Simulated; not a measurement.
## Quasiparticle gap of WSe2 (2H monolayer)

Wanted: the fundamental gap of WSe2 (2H monolayer) with a many-body correction, and what it costs.

Calculated with an electronic-structure code; PBE, then G0W0 on it, plane waves, PAW.

**What was measured.**

- Gap 1.75 eV: optical gap, neutral exciton X0 1s emission energy (excitonic, not quasiparticle gap); photoluminescence; 4 K; monolayer (exfoliated monolayer on SiO2/Si) (“Double resonant Raman scattering and valley coherence generation in monolayer WSe2”, 2015, arxiv:1505.06128).

- Gap 1.94 eV: quasiparticle gap from STS; scanning tunnelling spectroscopy; 4 K; monolayer (MBE-grown mixed 1T'/1H single layer) on bilayer graphene on 6H-SiC(0001) (“Observation of topologically protected states at crystalline phase boundaries in single-layer WSe2”, 2018, pmc:6109167).

- Gap 2.12 ± 0.06 eV: indirect quasiparticle gap, valence K to conduction Q; scanning tunneling spectroscopy; 77 K; monolayer (CVD-grown single layer on graphite) on HOPG graphite (“Probing critical point energies of transition metal dichalcogenides: surprising indirect gap of single layer SL-WSe2”, 2014, arxiv:1412.8487).

- Gap 2.08 ± 0.1 eV: quasiparticle gap from STS; scanning tunnelling spectroscopy; 77 K; monolayer on graphite (HOPG) (“Determination of band alignment in the single layer MoS2/WSe2 heterojunction”, 2014, arxiv:1406.5137).

- Gap 1.7 eV: optical gap, neutral exciton X emission from PL; photoluminescence, 532 nm excitation; 180 K; monolayer (exfoliated monolayer, isolated on SiO2 and on 50-layer phosphorene) on SiO2/Si (“Probing interlayer shear thermal deformation in atomically-thin van der Waals layered materials”, 2022, pmc:9271035).

This is a selection; 29 further reports are not listed.

### Step 1. The structure

The cell holds 3 atoms: 1 W and 2 Se. Its edges and angles: a = 3.320 Å, b = 3.320 Å, c = 33.900 Å, α = 90.0°, β = 90.0°, γ = 120.0°. Vacuum lies along c.

Structure file:

```cif
data_structure
_symmetry_space_group_name_H-M 'P 1'
_symmetry_Int_Tables_number 1
_cell_length_a 3.3200
_cell_length_b 3.3200
_cell_length_c 33.9000
_cell_angle_alpha 90.000
_cell_angle_beta 90.000
_cell_angle_gamma 120.000
_cell_volume 323.60
loop_
_atom_site_label
_atom_site_type_symbol
_atom_site_fract_x
_atom_site_fract_y
_atom_site_fract_z
_atom_site_occupancy
W1 W 0.33333 0.66667 0.50000 1
Se2 Se 0.66667 0.33333 0.54926 1
Se3 Se 0.66667 0.33333 0.45074 1
```

The start is a generated structure, not a measured one. At the settings of the band run the largest force is still 0.12 eV/Å. Spin-orbit coupling is left out unless a step names it. The Coulomb interaction is cut off across the vacuum.

### Step 2. Relaxing the structure

A relaxation at this level of theory: leftover forces would pass straight into the levels.

This step: DFT, PBE-D3(BJ), plane waves, PAW; PAW set soft_1.

The input, input.yaml:

```yaml
crystal:
  lattice:
    - [3.32, 0.0, 0.0]
    - [-1.66, 2.8752043406, 0.0]
    - [0.0, 0.0, 33.9]
  atoms:
    - { symbol: W, position: [0.3333333333, 0.6666666667, 0.5] }
    - { symbol: Se, position: [0.6666666667, 0.3333333333, 0.5492625369] }
    - { symbol: Se, position: [0.6666666667, 0.3333333333, 0.4507374631] }
  periodic: [true, true, false]
kpoints:
  mp_grid: { grid: [9, 9, 1] }
hamiltonian:
  xc: pbe
  dispersion: d3bj
  pseudopotentials: { kind: paw, paw: { folder: soft_1 } }
scf:
  occupations: { method: fermi_dirac, width: 0.02 }
relax:
  f_tol: 0.01
  max_steps: 100
  cell: {}
```

Started as:

```bash
> dft run input.yaml --threads 2 --pin off --max-ram 73728MiB --backend cuda --events-out ev --progress --plain --runs-dir out --devices 1 --max-vram 13GiB
```

Numbers of over 12 decimals in the logs are rounded to 6 here.

Output:

```text
GPUs: using 1 of 1 available (devices: 1).
Engine: dft, x86_64-unknown-linux-gnu
Pseudopotentials: kind: paw
Pseudopotential: W, paw, valence charge 14, recommended cutoff 420 eV (normal), soft_1/W.paw
Pseudopotential: Se, paw, valence charge 16, recommended cutoff 420 eV (normal), soft_1/Se.paw
Functional definition: PBE
  parameter kappa = 0.804
  parameter beta = 0.066725
  exchange = pbe_x(kappa = kappa, mu = beta*pi^2/3)
  correlation = pbe_c(beta = beta)
device memory: the entry about to start is reckoned to put 2.0 GiB on a device that reports 47.3 GiB free (of which the cap on the GPU budget leaves the run 13.0 GiB)
GPU FFT provider: cuFFT
GPU libraries: cuBLAS 13.8.2, cuFFT 12.4.0, cuSOLVER 12.3.4
Crystal: 3 atoms, lattice volume = 323.598 Å³
Basis set: ecut = 420 eV, 6437 PW (Γ), exchange–correlation on 48×48×480 points (8 copies of the dense FFT grid, shifted against one another)
Bands: 28, of which v1, the nominal top of the filled ones, is band 23 counted from 1 (22 counted from 0)
Symmetry: 12 space group operations
Space group: P-6m2 (ITA 187), of the structure as read, at distance tolerance 6.9e-5 Å
k-points: 12 of 81 (time reversal used)
Non-local potential: W, projectors of the file, l = 0: 3, l = 1: 2, l = 2: 2, l = 3: 1
Non-local potential: Se, projectors of the file, l = 0: 2, l = 1: 2, l = 2: 3, l = 3: 1
PAW form: soft (Blöchl's): semilocal exchange-correlation on the pseudo side does not see the compensation charge
PAW one-centre angular grid: W, 590 points (default); XC on 64 Gauss nodes
PAW one-centre angular grid: Se, 590 points (default); XC on 64 Gauss nodes
Initial density: superposition of atomic densities (neutral atoms: chi_scale 0, normalization atom)
Initial wavefunctions: pseudopotential atomic-orbital guess
GPU buffer pool allocated for 138240 grid points (all kernels)
GPU transforms: local potential and band sums: pruned to the plane-wave sphere, on 24×24×225
Functional: x = pbe(κ = 0.804, μ = 0.219515), c = pbe(β = 0.066725)
iter 1 solved again at ethr=2.19e-3 eV; its pass at ethr=3.10e-3 eV (dr2=1.01e0 eV) is discarded
SCF iter   1: F=—  HF=-21327.050175 eV  |F-HF|=—  |Δ(HF+E_count)|=         —  Δρ=1.50e-2  dr2=1.01e0  ethr=2.19e-3  ⟨swp⟩=1.8  Hψ=2922  notcnv=0
preconditioner: auto → Resta (q_TF=auto, 1.971 Å⁻¹)  ε∞=2.0  [insulator: Δε(μ)=1.461 eV  Ē_g=8.969 eV  σ=0.020 eV  W_gap=1.00  n_scr=20 (ndim 8)  ℏωp=8.8 eV  f_vac=0.784  D(μ)=0.00/eV (n_scr^D=0)  ε∞_Penn≈2.0  vacuum switching on, ρ_ref=5.8e-3 e/Å³]
SCF iter   2: F=—  HF=-21326.793051 eV  |F-HF|=—  |Δ(HF+E_count)|=   2.57e-1  Δρ=7.36e-3  dr2=1.39e-1  ethr=2.19e-3  ⟨swp⟩=3.2  Hψ=1015  notcnv=0  defer=12
SCF iter   3: F=—  HF=-21326.787142 eV  |F-HF|=—  |Δ(HF+E_count)|=   5.91e-3  Δρ=3.71e-3  dr2=1.44e-1  ethr=3.02e-4  ⟨swp⟩=3.9  Hψ=722  notcnv=0  defer=12
SCF iter   4: F=—  HF=-21326.768144 eV  |F-HF|=—  |Δ(HF+E_count)|=   1.90e-2  Δρ=1.60e-3  dr2=1.32e-2  ethr=3.02e-4  ⟨swp⟩=2.7  Hψ=533  notcnv=0  defer=12
SCF iter   5: F=—  HF=-21326.767466 eV  |F-HF|=—  |Δ(HF+E_count)|=   6.78e-4  Δρ=4.36e-4  dr2=9.56e-4  ethr=2.86e-5  ⟨swp⟩=3.1  Hψ=590  notcnv=0  defer=12
SCF iter   6: F=—  HF=-21326.767598 eV  |F-HF|=—  |Δ(HF+E_count)|=   1.32e-4  Δρ=1.28e-4  dr2=2.88e-5  ethr=2.08e-6  ⟨swp⟩=2.9  Hψ=596  notcnv=0  defer=12
SCF iter   7: F=—  HF=-21326.767713 eV  |F-HF|=—  |Δ(HF+E_count)|=   1.15e-4  Δρ=3.14e-5  dr2=3.41e-6  ethr=6.27e-8  ⟨swp⟩=4.0  Hψ=710  notcnv=0  defer=12
SCF iter   8: F=—  HF=-21326.767712 eV  |F-HF|=—  |Δ(HF+E_count)|=   5.98e-7  Δρ=1.28e-5  dr2=3.88e-7  ethr=7.40e-9  ⟨swp⟩=3.8  Hψ=756  notcnv=0  defer=12
SCF iter   9: F=-21326.767712 eV  HF=-21326.767712 eV  |F-HF|=8.27e-9  |Δ(HF+E_count)|=   4.04e-8  Δρ=1.58e-6  dr2=5.27e-9  ethr=2.17e-10  ⟨swp⟩=7.2  Hψ=1576  notcnv=0
SCF 1 converged in 9 iterations: F = -21326.767712 eV  dr2 = 5.27e-9
  greatest PAW one-centre occupation: 1.000 electrons in one spin orbital (limit 2), on the Se atom at site 2 (counted from 0), in its partial waves of l = 2
relax step   1: F+E_penalty+E_count = -21326.76771247 eV  Δ(F+E_penalty+E_count) = +0.000e0 eV  max|allowed force component| = 3.257e-2 eV/Å  Δτ_max = 0.0000 Å  P = -1.430 N/m  Ω = 323.598 Å³  fix = [c, alpha, beta]  reactions: c -0.000 N/m  (9 SCF iters, dr2 threshold 1.00e-7 eV, accepted)
[...]
relax step   2: F+E_penalty+E_count = -21326.77375002 eV  Δ(F+E_penalty+E_count) = -6.038e-3 eV  max|allowed force component| = 1.735e-1 eV/Å  Δτ_max = 0.0308 Å  P = +0.367 N/m  Ω = 313.816 Å³  energy of the carried Pulay correction = +4.341e-4 eV  fix = [c, alpha, beta]  reactions: c +0.000 N/m  (7 SCF iters, dr2 threshold 3.00e-7 eV, accepted)
[...]
relax step   3: F+E_penalty+E_count = -21326.77667630 eV  Δ(F+E_penalty+E_count) = -2.926e-3 eV  max|allowed force component| = 1.134e-1 eV/Å  Δτ_max = 0.0215 Å  P = +0.374 N/m  Ω = 316.328 Å³  energy of the carried Pulay correction = +3.214e-4 eV  fix = [c, alpha, beta]  reactions: c +0.000 N/m  (6 SCF iters, dr2 threshold 3.00e-7 eV, accepted)
[...]
relax step   4: F+E_penalty+E_count = -21326.77745464 eV  Δ(F+E_penalty+E_count) = -7.783e-4 eV  max|allowed force component| = 9.279e-4 eV/Å  Δτ_max = 0.0055 Å  P = +0.021 N/m  Ω = 316.816 Å³  energy of the carried Pulay correction = +2.996e-4 eV  fix = [c, alpha, beta]  reactions: c +0.000 N/m  (5 SCF iters, dr2 threshold 3.00e-7 eV, accepted)
[...]
relax step   5: F+E_penalty+E_count = -21326.77716646 eV  Δ(F+E_penalty+E_count) = +2.882e-4 eV  max|allowed force component| = 1.157e-3 eV/Å  Δτ_max = 0.0000 Å  P = +0.020 N/m  Ω = 316.816 Å³  fix = [c, alpha, beta]  reactions: c +0.000 N/m  stress off target by 2.01e-2 N/m on what of the cell is left free  SCF on the basis re-selected at this cell (its energy is not comparable with the rows above)  (6 SCF iters)
basis re-selected at this cell: Δ(F+E_penalty+E_count) = +2.882e-4 eV, ΔP = -0.001 N/m vs the last step (what re-selecting the basis moved, of the pressure what is left beyond the Pulay correction that the steps carried, after the strain that the cell walked since its last selection, with what the two solves' SCF thresholds leave and, on support functions, any second-order correction that the steps lacked; it is no m [...]
SCF converged after 6 iterations
Free energy (F): -21326.777166 eV
Harris-Foulkes:  -21326.777166 eV  (|F-HF|=8.37e-11)
Internal energy: -21326.777166 eV  (E = F + TS)
E sigma→0 (E₀):  -21326.777166 eV
Fermi energy:    -4.222283 eV
--- Per-component energies (eV) ---
  E_band       = -1655.632206
  E_kinetic    = 644.211009
  E_local      = -144265.199386  (includes V_loc(G=0)·N_el)
  E_nonlocal   = -733.820562
  E_hartree    = 71824.965602
  E_xc         = -438.533200
  E_vxc        = -413.023976  (∫ρ·V_xc dr)
  E_paw        = -12837.528112  (= ΣΔE_a)
  E_vpaw       = -537.729503  (= ΣTr[D̂ρ^β])
  E_aug_tail   = -0.000615  (compensation charges beyond the density's cutoff)
  E_ewald      = 64480.139851
  E_disp       = -1.011753  (pairwise vdW)
  E_smearing   = -0.000000  (= −TS)
  E_closure    = 0.000000  (closes the sum)
  Σ components = -21326.777166   (vs F -21326.777166, Δ=0.00e0)
--- Forces (eV/Å), atoms counted from 1 ---
  atom   1  W      0.00000000     0.00000000     0.00000000
  atom   2  Se     0.00000000    -0.00000000     0.00115706
  atom   3  Se    -0.00000000    -0.00000000    -0.00115706
  max |Σ_I F_I| component: 5.55e-17 eV/Å
--- 2D stress c σ (N/m, compression-positive) ---
        0.020066      -0.000000       0.000000
        0.000000       0.020066       0.000000
        0.000000       0.000000       0.000000
  P = ½ c Tr σ = 0.0201 N/m
--- Band table (eV; the first three rows and the last of 12) ---
  k-point 0: bands = [... 19 lower, -7.3215, -6.2228, -6.2228, -5.4843, -2.0637, -2.0637, -1.9124, -1.9124, ... 1 higher]
  k-point 1: bands = [... 19 lower, -7.1741, -6.5255, -6.2386, -5.5372, -2.6021, -2.4145, -2.1411, -1.7614, ... 1 higher]
  k-point 2: bands = [... 19 lower, -7.1353, -6.7152, -6.6419, -5.8977, -3.1509, -2.5528, -2.3832, -1.2079, ... 1 higher]
  k-point 11: bands = [... 19 lower, -8.8011, -8.3904, -7.4617, -5.0559, -3.3812, -2.2804, -1.5280, -0.0528, ... 1 higher]
--- Relaxed structure (4 steps of the walk, 4 accepted, 1 SCFs on fresh bases) ---
  F+E_penalty+E_count = -21326.77716646 eV   max|allowed force component| = 1.157e-3 eV/Å   (the final SCF, on the basis selected at the relaxed cell)
  cell:  # Å, volume = 316.8158 Å³
    - [3.285022, 0, 0]
    - [-1.642511, 2.844912, 0]
    - [0, 0, 33.9]
  atoms:
    - { symbol: W, position: [0.333333, 0.666667, 0.5] }
    - { symbol: Se, position: [0.666667, 0.333333, 0.549698] }
    - { symbol: Se, position: [0.666667, 0.333333, 0.450302] }
```

Wall time 8.3 s (1 × NVIDIA H100 80GB HBM3 (shared by 6 runs) with 2 threads of AMD EPYC 7R13 (Zen 3), shared host); peak memory 1 GiB; 6.2 s of CPU time.

Step by step:

| step | energy less that of the first step (eV) | largest force component (eV/Å) | volume (Å³) |
| --- | --- | --- | --- |
| 1 | 0.0000 | 0.0326 | 323.60 |
| 2 | -0.0060 | 0.1735 | 313.82 |
| 3 | -0.0090 | 0.1134 | 316.33 |
| 4 | -0.0097 | 0.0009 | 316.82 |
| 5* | -0.0095 | 0.0012 | 316.82 |

Relaxation steps marked * repeat the geometry before them on a plane-wave basis chosen anew for their cell, so energy and pressure can jump there.

Forces are held to the 12 operations that the run works with; a distortion that breaks them can't arise in this run.

| cell as run | before | after | change |
| --- | --- | --- | --- |
| a (Å) | 3.320 | 3.285 | -1.1 % |
| b (Å) | 3.320 | 3.285 | -1.1 % |

The atoms that moved most (Å, along periodic axes as changes of fractional coordinates times the final cell, across vacuum about the mean position):

| atom | dx | dy | dz | length |
| --- | --- | --- | --- | --- |
| Se3 | 0.000 | 0.000 | -0.015 | 0.015 |
| Se2 | 0.000 | 0.000 | 0.015 | 0.015 |

Final coordinates:

```
W Se
1.0
     3.28502    0.00000    0.00000
    -1.64251    2.84491    0.00000
     0.00000    0.00000   33.90000
W Se
1 2
Direct
  0.33333 0.66667 0.50000
  0.66667 0.33333 0.54970
  0.66667 0.33333 0.45030
```

### Step 3. Bands along the symmetry lines

The cheap functional maps the bands first; the places of the edges decide which points the dearer methods must see.

This step: DFT, PBE, plane waves, PAW; PAW set soft_1.

The cell differs from the one that the last finished run ended in (c 33.900 → 29.900 Å).

The input, input.yaml:

```yaml
crystal:
  lattice:
    - [3.2850216568, 0.0, 0.0]
    - [-1.6425108284, 2.8449122068, 0.0]
    - [0.0, 0.0, 29.9]
  atoms:
    - { symbol: W, position: [0.3333333333, 0.6666666667, 0.5] }
    - { symbol: Se, position: [0.6666666667, 0.3333333333, 0.5563468732] }
    - { symbol: Se, position: [0.6666666667, 0.3333333333, 0.4436531268] }
  periodic: [true, true, false]
kpoints:
  mp_grid: { grid: [6, 6, 1] }
  band_path:
    path:
      - [0, 0, 0]
      - [0.5, 0, 0]
      - [0.3333333333333, 0.3333333333333, 0]
      - [0, 0, 0]
    npoints: 10
hamiltonian:
  xc: pbe
  pseudopotentials: { kind: paw, paw: { folder: soft_1 } }
scf:
  occupations: { method: fermi_dirac, width: 0.02 }
  n_extra_bands: 5
output:
  eigenvalues: true
  forces: true
  stress: true
  write_density: true
  write_potential: true
  elf: true
  volumetric_format: npy
```

Output:

```text
[...]
GPUs: using 1 of 1 available (devices: 1).
[...]
GPU FFT provider: cuFFT
GPU libraries: cuBLAS 13.8.2, cuFFT 12.4.0, cuSOLVER 12.3.4
Crystal: 3 atoms, lattice volume = 279.433 Å³
Basis set: ecut = 420 eV, 5559 PW (Γ), exchange–correlation on 48×48×400 points (8 copies of the dense FFT grid, shifted against one another)
Bands: 28, of which v1, the nominal top of the filled ones, is band 23 counted from 1 (22 counted from 0)
Symmetry: 12 space group operations
[...]
k-points: 7 of 36 (time reversal used)
[...]
GPU buffer pool allocated for 115200 grid points (all kernels)
[...]
SCF iter   8: F=-21325.762971 eV  HF=-21325.762971 eV  |F-HF|=2.52e-8  |Δ(HF+E_count)|=   2.25e-7  Δρ=4.91e-6  dr2=6.85e-8  ethr=2.17e-10  ⟨swp⟩=26.6  Hψ=2474  notcnv=0
SCF 1 converged in 8 iterations: F = -21325.762971 eV  dr2 = 6.85e-8
[...]
NSCF: frozen V_eff on 31 k-points, pencils in batches of 32, up to order 124
WARN: The input density's exchange-correlation potential varies sharply where the density is thin. Do not read a vacuum level from v_tot or v_xc, or from such a field of the output density. On a cell that repeats whose density bears no net charge and no dipole along the vacuum's axis use v_es (v_loc + v_h of the components); under efield.dipole_correction with no amplitude use v_es + v_field, which holds any external [...]
SCF converged after 8 iterations
Free energy (F): -21325.762971 eV
[...]
Internal energy: -21325.762971 eV  (E = F + TS)
E sigma→0 (E₀):  -21325.762971 eV
Fermi energy:    -4.239576 eV
[...]
--- Forces (eV/Å), atoms counted from 1 ---
  atom   1  W      0.00000000     0.00000000     0.00000000
  atom   2  Se    -0.00000000     0.00000000     0.11552497
  atom   3  Se    -0.00000000     0.00000000    -0.11552497
  max |Σ_I F_I| component: 2.78e-17 eV/Å
--- 2D stress c σ (N/m, compression-positive) ---
        1.824497       0.000000       0.000000
       -0.000000       1.824497       0.000000
        0.000000       0.000000       0.000000
  P = ½ c Tr σ = 1.8245 N/m
--- Band table (eV; the first three rows and the last of 7) ---
  k-point 0: bands = [... 19 lower, -7.3205, -6.2215, -6.2215, -5.4832, -2.0622, -2.0622, -1.9105, -1.9105, ... 1 higher]
  k-point 1: bands = [... 19 lower, -6.9659, -6.8195, -6.3931, -5.6633, -2.9760, -2.5010, -2.3518, -1.4801, ... 1 higher]
  k-point 2: bands = [... 19 lower, -7.6756, -7.0684, -6.3146, -6.2190, -2.9264, -2.7262, -1.8160, -0.8175, ... 1 higher]
  k-point 6: bands = [... 19 lower, -8.7996, -8.3892, -7.4604, -5.0532, -3.3797, -2.2789, -1.5254, -0.0513, ... 1 higher]
```

It took 4.4 s on 1 × NVIDIA H100 80GB HBM3 (shared by 6 runs) with 2 threads; peak memory 1 GiB.

This step gave:

```yaml
filled_bands: 23
gap: 1.651 eV
valence_top_at: K
conduction_bottom_at: k = (0.167, 0.167, 0.000)
least_direct_gap: 1.674 eV
cell_height: 29.9 Å
thickness_between_outer_atoms: 3.370 Å
ionisation_potential_top_face: 5.053 eV
electron_affinity_top_face: 3.402 eV
```

The gap is indirect, with the least direct gap 0.02 eV higher.

The electronic bands at the labelled points (eV, zero at the top of the highest nominally filled band):

| point | band 20 | band 21 | band 22 | band 23 | band 24 | band 25 | band 26 | band 27 |
| --- | --- | --- | --- | --- | --- | --- | --- | --- |
| Γ | -2.27 | -1.17 | -1.17 | -0.43 | 2.99 | 2.99 | 3.14 | 3.14 |
| halfway | -2.23 | -1.71 | -1.53 | -0.98 | 1.90 | 2.43 | 2.79 | 3.97 |
| M | -2.96 | -2.22 | -1.02 | -0.87 | 2.48 | 2.80 | 3.72 | 4.41 |
| halfway | -3.28 | -2.71 | -2.22 | -0.37 | 2.24 | 3.08 | 3.32 | 4.37 |
| K | -3.75 | -3.34 | -2.41 | 0.00 | 1.67 | 2.77 | 3.53 | 5.00 |
| halfway | -3.19 | -1.99 | -1.34 | -0.80 | 1.65 | 2.48 | 2.60 | 4.22 |
| Γ | -2.27 | -1.17 | -1.17 | -0.43 | 2.99 | 2.99 | 3.14 | 3.14 |

Electrostatic potential energy in the ca plane at fractional y = 0.333, with atoms of Se within 0.2 Å of it. With pseudopotentials it is smooth inside the atoms' cores, unlike the true potential.

Values in eV, 5 rows by 16 columns, each cell a mean:
```
  0   0   0   0   0   0  -9 -18 -10  -8 -18 -13  -1   0   0   0
  0   0   0   0   0   0 -13  -4 -13  -9  -8 -13  -1   0   0   0
  0   0   0   0   0   0 -10 -18 -10  -8 -18 -13  -1   0   0   0
  0   0   0   0   0   0  -2  -6 -12 -15  -6  -3   0   0   0   0
  0   0   0   0   0   0  -2  -5 -12 -15  -6  -3   0   0   0   0
```
Columns run along c (16.0 Å, from fractional 0.20 to 0.74 of the cell; values clipped at the 3rd and 97th percentile), rows up along a (3.3 Å). Atoms in or near the plane, at fractional coordinates: Se at (0.56, 0.67), Se at (0.44, 0.67).

ELF in the ca plane at fractional y = 0.333, with atoms of Se within 0.2 Å of it. It is the smooth field of the valence electrons, not physical close to the nuclei.

Ten even steps from '0' (0.00) to '9' (0.89), each cell a mean:
```
00000000000000147888887422478888874200000000
00000000000001479997567522576579997410000000
00000000000002579994136522563149998520000000
00000000000002479995257522575259997420000000
00000000000001358998777522577789985310000000
00000000000000024677776322357777642100000000
00000000000000000123442233224432100000000000
00000000000000000011221133212211000000000000
00000000000000012456664222246665421000000000
```
Columns run along c (16.0 Å, from fractional 0.20 to 0.74 of the cell), rows up along a (3.3 Å). Atoms in or near the plane, at fractional coordinates: Se at (0.56, 0.67), Se at (0.44, 0.67).

(Continued in part 2 of 2.)

[Paths, hosts, dates, memory and timing lines, banners, echoed tables and standing remarks are left out of the program output.]

[Logs are printed without paths, hosts, clocks, repeated set-up lines and the standing remarks that a program may print on its own settings, such as how far it seeks lower states.]

[Runs of the session that timed out or met a known fault of the program may be left out.]

[Cells called generated may have been cut or substituted from an entry of the Crystallography Open Database or the Materials Project.]

[Hosts, paths, dates, database ids (printed as entryN), source tags and the programs' standing remarks are cut or masked in the printed files.]
